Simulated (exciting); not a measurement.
Two BSE runs for the I L₃ edge of TlI, space group Pm-3m. Run A: exciting, all-electron LAPW+lo, LDA, exchange and screened direct term (singlet BSE), 4×4×4 shifted k points, 27 conduction bands, |G+q| up to 3 bohr⁻¹ (2 in the exchange term), full RPA screening with nempty = 53, Lorentzian half width 1.54 eV. Run B has a fault in its input.

Energy from the Kohn–Sham onset, core level to the lowest empty state found on the meshes used; one zero for both, scaled to A's maximum:

```
E (eV)     A     B
 -10.0  0.02  0.02
  -9.5  0.02  0.02
  -9.0  0.03  0.02
  -8.5  0.03  0.03
  -8.0  0.03  0.03
  -7.5  0.03  0.03
  -7.0  0.03  0.03
  -6.5  0.04  0.03
  -6.0  0.04  0.04
  -5.5  0.04  0.04
  -5.0  0.05  0.04
  -4.5  0.05  0.05
  -4.0  0.06  0.05
  -3.5  0.06  0.06
  -3.0  0.07  0.07
  -2.5  0.08  0.08
  -2.0  0.09  0.10
  -1.5  0.11  0.12
  -1.0  0.13  0.14
  -0.5  0.16  0.17
   0.0  0.20  0.20
   0.5  0.23  0.23
   1.0  0.27  0.25
   1.5  0.30  0.27
   2.0  0.32  0.29
   2.5  0.36  0.33
   3.0  0.40  0.37
   3.5  0.45  0.43
   4.0  0.52  0.50
   4.5  0.60  0.56
   5.0  0.67  0.62
   5.5  0.74  0.70
   6.0  0.82  0.78
   6.5  0.92  0.84
   7.0  0.99  0.86
   7.5  1.00  0.85
   8.0  0.97  0.82
   8.5  0.94  0.80
   9.0  0.92  0.78
   9.5  0.90  0.77
  10.0  0.89  0.76
  10.5  0.88  0.75
  11.0  0.87  0.74
  11.5  0.86  0.72
  12.0  0.85  0.71
  12.5  0.84  0.70
  13.0  0.83  0.70
  13.5  0.83  0.70
  14.0  0.83  0.70
  14.5  0.83  0.70
  15.0  0.81  0.70
  15.5  0.79  0.69
  16.0  0.76  0.67
  16.5  0.73  0.65
  17.0  0.70  0.63
  17.5  0.68  0.62
  18.0  0.65  0.61
```

The database entry behind the starting cell differs from later determinations by our own check (0.1 to 0.3 % short, probably kX units), so it need not match the best structure at ambient conditions.

**Question.** What most likely went wrong in run B?

The basis cutoff rgkmax is far too low (basis cutoff rgkmax from 7 to 4.5). The spectrum differs from run A by 13 % r.m.s. The highest maximum lies at 7.0 eV (0.86), against 7.4 eV (1.00). The first bright state moves from 0.16 to -0.51 eV. The lowest bare transition of this run lies at -0.47 eV, against 0.26. A small basis shifts bands and core levels against each other. Other settings could leave a like mark; this is the change that was made.

Measured cost of this study's runs, whether or not they are used above (exciting, LDA, LAPW, TlI, 2 atoms, k-mesh 4×4×4), all on 4 MPI ranks of Arm Neoverse N1, shared host:

| run | empty bands | runs | wall time |
| --- | --- | --- | --- |
| SCF | – | 2 | 39 to 44 s each |
| core-level BSE | 27 | 1 | 26 min |
| SCF (altered settings) | – | 1 | 32 s |
| core-level BSE (altered settings) | 27 | 1 | 24 min |

Each time is that of one step. Some steps read the files of earlier runs, which need not all be listed here.

[Banner, clock and machine lines of the logs are left out without a mark of their own.]

[Logs are printed without paths, hosts, clocks, repeated set-up lines and the standing remarks that a program may print on its own settings, such as how far it seeks lower states.]

[Hosts, paths, dates, database ids (printed as entryN), source tags and the programs' standing remarks are cut or masked in the printed files.]
